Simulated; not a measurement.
# Cost against accuracy in the optics of VO2 (model structure)

Settings are changed, step by step, from a base run on VO2 (model structure). The structure is a model built here, which may or may not match a known phase.

Program: an electronic-structure code. Level of theory: DFT, PBE, plane-wave PAW, default files, scalar-relativistic, independent-particle optical response without local fields. Results are calculated unless marked as measured.

### Step 1. Starting point

The cell holds 3 atoms: 1 V and 2 O. Cell: a = 2.571 Å, b = 2.571 Å, c = 28.578 Å, α = 90.0°, β = 90.0°, γ = 120.0°. All S replaced by O in a single layer of VS2. Vacuum lies along c. The height across the vacuum is the one that the program set for its solve, not the one typed.

### Step 2. Relaxation

The structure was built or cut out here, so it is relaxed before any spectrum is computed.

This step: DFT, PBE, plane-wave PAW, default files, scalar-relativistic, relaxation.

The input, input.yaml:

```yaml
crystal:
  lattice:
    - [2.57133095, 0.0, 0.0]
    - [-1.28566547, 2.22683792, 0.0]
    - [0.0, 0.0, 18.96166474]
  atoms:
    - { symbol: V, position: [0.0, 0.0, 0.5], spin: 2.0 }
    - { symbol: O, position: [0.33333333, 0.66666667, 0.56299323] }
    - { symbol: O, position: [0.33333333, 0.66666667, 0.43700677] }
  periodic: [true, true, false]
magnetization:
  spin_polarized: true
kpoints:
  mp_grid: { grid: [12, 12, 1] }
scf:
  occupations: { method: fermi_dirac, width: 0.05 }
hamiltonian:
  xc: pbe
  pseudopotentials: { kind: paw }
output:
  forces: true
  stress: true
relax:
  f_tol: 0.02
  max_steps: 50
  cell: {}
```

Run with:

```bash
dft run input.yaml --threads 4 --pin off --max-ram 8192MiB --backend cpu --events-out ev --progress --plain --runs-dir out
```

Numbers of over 12 decimals in the logs are rounded to 6 here.

The program printed:

```text
[...]
cell:  # Å, volume = 185.9612 Å³
    - [2.741140, -3.077390927324519e-9, 0]
    - [-1.370570, 2.373897, 0]
    - [0, 0, 28.577826]
  atoms:
    - { symbol: V, position: [-4.934324549294137e-17, -2.4671622953265843e-17, 0.331755] }
    - { symbol: O, position: [0.333333, 0.666667, 0.371430] }
    - { symbol: O, position: [0.333333, 0.666667, 0.292080] }
[key lines of the parts left out:]
SCF converged after 6 iterations
Magnetization: 0.6976 μB (12.8488 up, 12.1512 down)
Free energy (F): -4048.610533 eV
Fermi energy:    -7.624538 eV
P = ½ c Tr σ = 0.0086 N/m
```

The job ended after 9.3 s (4 threads of AMD EPYC 9R45, shared host; peak memory 0.61 GiB; 34 s of CPU time).

With the open boundary the program solves in a cell lengthened to 28.6 Å along the normal; volumes below are of that cell.

Relaxation path:

```
step  energy less that of the first step (eV)  largest force component (eV/Å)  volume (Å³)
   1                                   0.0000                          0.7879       163.63
   2                                  -0.4380                          0.6031       179.70
   3                                  -0.4634                          0.2811       183.04
   4                                  -0.4665                          0.0087       184.26
   5                                  -0.4665                          0.0005       184.32
  6*                                  -0.5093                          0.0062       184.32
   7                                  -0.5102                          0.0018       185.78
   8                                  -0.5101                          0.0004       185.96
  9*                                  -0.5115                          0.0001       185.96
```

Relaxation steps marked * repeat the geometry before them on a plane-wave basis chosen anew for their cell, so energy and pressure can jump there.

Forces are held to the 12 operations that the run works with; a distortion that breaks them can't arise in this run.

```
cell as run  before  after  change
      a (Å)   2.571  2.741  +6.6 %
      b (Å)   2.571  2.741  +6.6 %
```

The atoms that moved most (Å, along periodic axes as changes of fractional coordinates times the final cell, across vacuum about the mean position):

```
atom     dx     dy      dz  length
  O2  0.000  0.000  -0.061   0.061
  O3  0.000  0.000   0.061   0.061
```

Final coordinates:

```cif
data_structure
_symmetry_space_group_name_H-M 'P 1'
_symmetry_Int_Tables_number 1
_cell_length_a 2.7411
_cell_length_b 2.7411
_cell_length_c 28.5778
_cell_angle_alpha 90.000
_cell_angle_beta 90.000
_cell_angle_gamma 120.000
_cell_volume 185.96
loop_
_atom_site_label
_atom_site_type_symbol
_atom_site_fract_x
_atom_site_fract_y
_atom_site_fract_z
_atom_site_occupancy
V1 V 0.00000 0.00000 0.33175 1
O2 O 0.33333 0.66667 0.37143 1
O3 O 0.33333 0.66667 0.29208 1
```

The relaxation ends with a largest force component of 7.7e-5 eV/Å.

### Step 3. Spectrum

With the density converged, the vertical transitions are summed over the zone.

This step: DFT, PBE, plane-wave PAW, default files, scalar-relativistic, independent-particle optical response without local fields.

input.yaml, the sections that differ from step 2:

```yaml
crystal:
  lattice:
    - [2.7411403103, -3.1e-09, 0.0]
    - [-1.3705701525, 2.3738971456, 0.0]
    - [0.0, 0.0, 17.27]
  atoms:
    - { symbol: V, position: [0.0, 0.0, 0.5], spin: 2.0 }
    - { symbol: O, position: [0.3333333333, 0.6666666667, 0.5656526815] }
    - { symbol: O, position: [0.3333333333, 0.6666666667, 0.4343473185] }
kpoints:
  mp_grid: { grid: [15, 15, 1] }
output:
  optics:
    e_range: [0, 20]
    de: 0.05
    sigma: 0.05
    drude_damping: 0.05
    nscf_kmesh: { grid: [27, 27, 1] }
    bands: { spectra_wanted_up_to: 20 }
# magnetization, scf, hamiltonian: as in step 2
# relax: removed
```

The program printed:

```text
[...]
Crystal: 3 atoms, lattice volume = 112.379 Å³
Basis set: ecut = 420 eV, 2199 PW (Γ)
Bands: 18, of which v1, the nominal top of the filled ones, is band 13 counted from 1 (12 counted from 0)
[...]
k-points: 27 of 225 (time reversal used)
[...]
SCF 1 converged in 12 iterations: F = -4048.611516 eV  dr2 = 9.49e-13
[...]
SCF converged after 12 iterations
Magnetization: 0.6697 μB (12.8348 up, 12.1652 down)
[...]
Free energy (F): -4048.611516 eV
[...]
Fermi energy:    -2.964106 eV
[...]
(head of the table of spectra)
# intraband_term = drude
# n_periodic_directions = 2
# eps1_interband_at_0(xx yy zz xy xz yz) = 4.146518 4.146518 2.534762 0.000000 0.000000 0.000000
# eps1_interband_at_0_completed(xx yy zz) = 4.176256 4.176256 2.564425
# k_sum = mesh_cells
# eps2_relative_error = 0.0015
# drude_weight_relative_error = 0.0046
# eps1_interband_at_0_relative_error = 0.0037
# f_sum_interband_n_eff(xx yy zz) = 13.602084 13.602084 13.897076
# f_sum_interband_n_eff_momentum_only(xx yy zz) = 10.915858 10.915858 11.171130
# fermi_ev = -2.961597
# fermi_mp_grid = 27 27 1
# fermi_mp_shift = 0 0 0
# occupation_method = fermi_dirac
# smearing_width_ev = 5e-2
# drude_damping_ev = 5e-2
# drude_plasma_energy_squared_ev2(xx yy zz xy xz yz) = 2.188809 2.188809 0.000000 0.000000 0.000000 0.000000
# drude_plasma_energy_ev(xx yy zz) = 1.479462 1.479462 0.000000
# f_sum_intraband_n_eff(xx yy zz) = 0.178393 0.178393 0.000000
# f_sum_n_eff(xx yy zz) = 13.780478 13.780478 13.897076 of n_electrons = 25.000000
```

Elapsed: 23 s, on 4 threads; peak memory 2.1 GiB.

Read-outs, printed or worked out from the files:

| Quantity | Value |
| --- | --- |
| magnetization | 0.6697 μB |
| absolute magnetization | 0.7171 μB |
| site moments | 0.4617, -0.001452, -0.001452 μB |
| strongest absorbance peak | 5.816 eV |
| peak absorbance | 17.80 % |
| bands summed | 49 |
| spectra valid up to | 26.97 eV |
| program's estimate of the k-sum error in Im epsilon | 0.15 % |
| electrons in the f-sum | 13.78 |

The absorbance of the free sheet, E ∥ x or y has structure finer than the step of the table below, so its rows give means over 0.5 eV, whole bins alone (the curve runs from 0.3 to 20 eV). Peaks (eV: height): 2.60: 11.8, 3.00: 8.20, 4.55: 11.8, 5.80: 17.8, 6.85: 16.1, 8.40: 6.59.

Table of absorbance of the free sheet, E ∥ x or y by photon energy; means over each step:

photon energy (eV), absorbance of the free sheet, E ∥ x or y (%) and a bar:
```
      1.0        0.1 
      1.5        1.9 ###
      2.0        5.8 ###########
      2.5        9.2 #################
      3.0        5.3 ##########
      3.5        1.7 ###
      4.0        5.3 ##########
      4.5        9.6 ##################
      5.0        8.7 ################
      5.5       13.2 #########################
      6.0       16.0 ##############################
      6.5       13.2 #########################
      7.0       13.0 ########################
      7.5        8.9 #################
      8.0        4.4 ########
      8.5        4.2 ########
      9.0        2.5 #####
      9.5        0.8 #
     10.0        0.4 #
     10.5        2.7 #####
     11.0        2.8 #####
     11.5        2.9 #####
     12.0        3.4 ######
     12.5        3.4 ######
     13.0        3.7 #######
     13.5        3.8 #######
     14.0        3.9 #######
     14.5        3.3 ######
     15.0        2.6 #####
     15.5        2.5 ####
     16.0        3.0 #####
     16.5        2.7 #####
     17.0        3.0 ######
     17.5        3.6 #######
     18.0        4.8 #########
     18.5        5.2 ##########
     19.0        5.7 ##########
     19.5        7.8 ##############
```

### Step 4. One more variant

In this try the input is made faulty on purpose, to show what that does.

input.yaml: that of step 3 with these lines changed.

```diff
@@ -15,2 +15,4 @@
   occupations: { method: fermi_dirac, width: 0.05 }
+  max_iter: 3
+  convergence: { accept_max_iter: true }
 hamiltonian:
```

The program printed:

```text
Warning: scf.convergence.dr2_threshold = 1e-7 eV is looser than 1e-11 eV, the default for `output.optics` on PAW and all-electron files, and scf.convergence.accept_max_iter lets an SCF close with it unmet: empty levels that such a close leaves unsettled move lines of the spectra; remove scf.convergence.accept_max_iter, and set scf.convergence.dr2_threshold to the tightest value that every SCF of the run reaches
settings of this run that can trade accuracy for cost: scf.convergence.accept_max_iter: true. Do not mix this run's numbers with those of runs without the same settings; the input reference describes each key
Engine: dft, x86_64-unknown-linux-gnu
Pseudopotentials: kind: paw
Pseudopotential: V, paw, valence charge 13, recommended cutoff 420 eV (normal), V.paw
Pseudopotential: O, paw, valence charge 6, recommended cutoff 420 eV (normal), O.paw
Functional definition: PBE
  parameter kappa = 0.804
  parameter beta = 0.066725
  exchange = pbe_x(kappa = kappa, mu = beta*pi^2/3)
  correlation = pbe_c(beta = beta)
Crystal: 3 atoms, lattice volume = 112.379 Å³
Basis set: ecut = 420 eV, 2199 PW (Γ)
Bands: 18, of which v1, the nominal top of the filled ones, is band 13 counted from 1 (12 counted from 0)
Symmetry: 12 space group operations
Space group: P-6m2 (ITA 187), of the structure as read, at distance tolerance 4.8e-5 Å
Magnetic group: BNS 187.209 (UNI 1439), of the structure as read, at distance tolerance 4.8e-5 Å
k-points: 27 of 225 (time reversal used)
Non-local potential: V, projectors of the file, l = 0: 3, l = 1: 2, l = 2: 3, l = 3: 1
Non-local potential: O, projectors of the file, l = 0: 2, l = 1: 2, l = 2: 1
PAW form: soft (Blöchl's): semilocal exchange-correlation on the pseudo side does not see the compensation charge
PAW one-centre angular grid: V, 590 points (default); XC on 64 Gauss nodes
PAW one-centre angular grid: O, 110 points (default); XC on 64 Gauss nodes
Initial density: superposition of atomic densities (neutral atoms: chi_scale 0, normalization atom)
Starting moments: Σ|m| = 2 μB on 1 of 3 sites
Initial wavefunctions: pseudopotential atomic-orbital guess
Functional: x = pbe(κ = 0.804, μ = 0.219515), c = pbe(β = 0.066725)
SCF iter   1: F=—  HF=-4053.249316 eV  |F-HF|=—  |Δ(HF+E_count)|=         —  Δρ=8.31e-2 (↑8.31e-2 ↓4.55e-2)  dr2=1.55e1  dr2_m=1.31e0  M=0.713 μB ∫|m|=0.744 μB  β_m=0.30  ethr=3.10e-3  ⟨swp⟩=7.1  Hψ=12693  notcnv=0
Mixer restart at iter 1: flushing history
preconditioner: auto → LDOS  [metal: Δε(μ)=0.020 eV  Ē_g=13.172 eV  σ=0.050 eV  W_gap=0.10  n_scr=10 (ndim 8)  ℏωp=14.4 eV  f_vac=0.689  D(μ)=2.03/eV (n_scr^D=8)]
spin=Collinear: LDOS preconditioning applied to the charge; magnetization (m = ρ↑ − ρ↓) channel mixes plain (no charge-response kernel on spin).
SCF iter   2: F=—  HF=-4050.074446 eV  |F-HF|=—  |Δ(HF+E_count)|=    3.17e0  Δρ=4.99e-2 (↑4.99e-2 ↓2.57e-2)  dr2=5.38e0  dr2_m=5.82e-1  M=0.714 μB ∫|m|=0.765 μB  β_m=0.50  ethr=3.10e-3  ⟨swp⟩=6.5  Hψ=8895  notcnv=0
SCF iter   3: F=-4048.492304 eV  HF=-4048.604686 eV  |F-HF|=1.12e-1  |Δ(HF+E_count)|=    1.47e0  Δρ=1.09e-2 (↑8.04e-3 ↓1.09e-2)  dr2=1.87e-1  dr2_m=1.49e-2  M=0.697 μB ∫|m|=0.806 μB  ethr=3.10e-3  ⟨swp⟩=8.9  Hψ=9590  notcnv=0
stopped at the declared iteration budget: scf.max_iter = 3 spent with dr2 = 1.9e-1 eV against the standard gate 1.0e-7 eV (scf.convergence.accept_max_iter; the run is reported unconverged — every observable carries the unconverged density's error)
SCF 1 stopped at its iteration budget after 3 iterations (unconverged): F = -4048.492304 eV  dr2 = 1.87e-1
  greatest PAW one-centre occupation: 1.000 electrons in one spin orbital (limit 2), on the V atom at site 0 (counted from 0), in its partial waves of l = 0
NSCF: frozen V_eff on 75 k-points
WARN: output.optics: on 19 of the rows wanted, those up to 20.000 eV, the energy-loss function is not bounded in the bands left out, and is left empty along some axis. In full: what the bands over the 49 summed would add to eps1, eps2 and the energy-loss function is held between a lower and an upper bound (9 Lanczos steps). eps1, eps2 and their loss function (loss_summed_bands) are given on every row as the summed ba [...]
SCF stopped at the declared iteration budget after 3 iterations (unconverged)
Magnetization: 0.6972 μB (12.8486 up, 12.1514 down)
Absolute magnetization: 0.8067 μB (∫|ρ↑−ρ↓|, with the PAW one-centre terms)
Spin contamination: 0.0085 ħ² per cell (⟨S²⟩ above its minimum at these occupations)
Per-site moments (μB) at R_I (Å): [(0.521094, 0.803070), (-0.020637, 0.803070), (-0.020637, 0.803070)]
Free energy (F): -4048.492304 eV
Harris-Foulkes:  -4048.604686 eV  (|F-HF|=1.12e-1)
Internal energy: -4048.479785 eV  (E = F + TS)
E sigma→0 (E₀):  -4048.486044 eV
Entropy (-TS):   -0.012518 eV (-4.173 meV/atom)
Fermi energy:    -3.088861 eV
--- Per-component energies (eV) ---
  E_band       = -558.888696
  E_kinetic    = 684.670293
  E_local      = -18393.003632  (includes V_loc(G=0)·N_el)
  E_nonlocal   = 46.939016
  E_hartree    = 8869.005531
  E_xc         = -277.477057
  E_vxc        = -352.992111  (∫ρ·V_xc dr)
  E_paw        = -1426.740708  (= ΣΔE_a)
  E_vpaw       = -265.312107  (= ΣTr[D̂ρ^β])
  E_aug_tail   = 0.005051  (compensation charges beyond the density's cutoff)
  E_ewald      = 6448.121720
  E_smearing   = -0.012518  (= −TS)
  E_closure    = 0.000000  (closes the sum)
  Σ components = -4048.492304   (vs F -4048.492304, Δ=0.00e0)
--- Band table (eV; the first three rows and the last of 54) ---
  k-point 0 ↑: bands = [... 9 lower, -5.8023, -5.8023, -4.6355, -2.1945, -0.6357, -0.6357, -0.5922, -0.5922, ... 1 higher]
  k-point 1 ↑: bands = [... 9 lower, -5.9650, -5.8857, -4.5375, -2.3063, -0.6797, -0.6268, -0.6007, -0.5481, ... 1 higher]
  k-point 2 ↑: bands = [... 9 lower, -6.3227, -6.1069, -4.3964, -2.6289, -0.7324, -0.7228, -0.6036, -0.3162, ... 1 higher]
  k-point 26 ↓: bands = [... 9 lower, -7.2614, -6.0568, -4.9053, -2.8713, -1.3541, 0.6145, 0.6390, 1.4236, ... 1 higher]
settings of this run that can trade accuracy for cost: scf.convergence.accept_max_iter: true. Do not mix this run's numbers with those of runs without the same settings; the input reference describes each key
```

It took 21 s on 4 threads; peak memory 2.1 GiB.

In the SCF lines HF is the Harris–Foulkes energy and dr2 the Hartree energy of the density residual, in eV; the loop may stop once dr2 is under the threshold and the program's other checks hold. Hψ counts applications of the Hamiltonian.

The run stopped without converging, so none of its numbers is a property of the system.

The fault put into the input: a ground state stopped after two or three iterations (scf.convergence = {"accept_max_iter": true}).

The base run's input doesn't have this fault.

[end of part 1 of 2]

[Logs are printed without paths, hosts, clocks, repeated set-up lines and the standing remarks that a program may print on its own settings, such as how far it seeks lower states.]

[Hosts, paths, dates, database ids (printed as entryN), source tags and the programs' standing remarks are cut or masked in the printed files.]
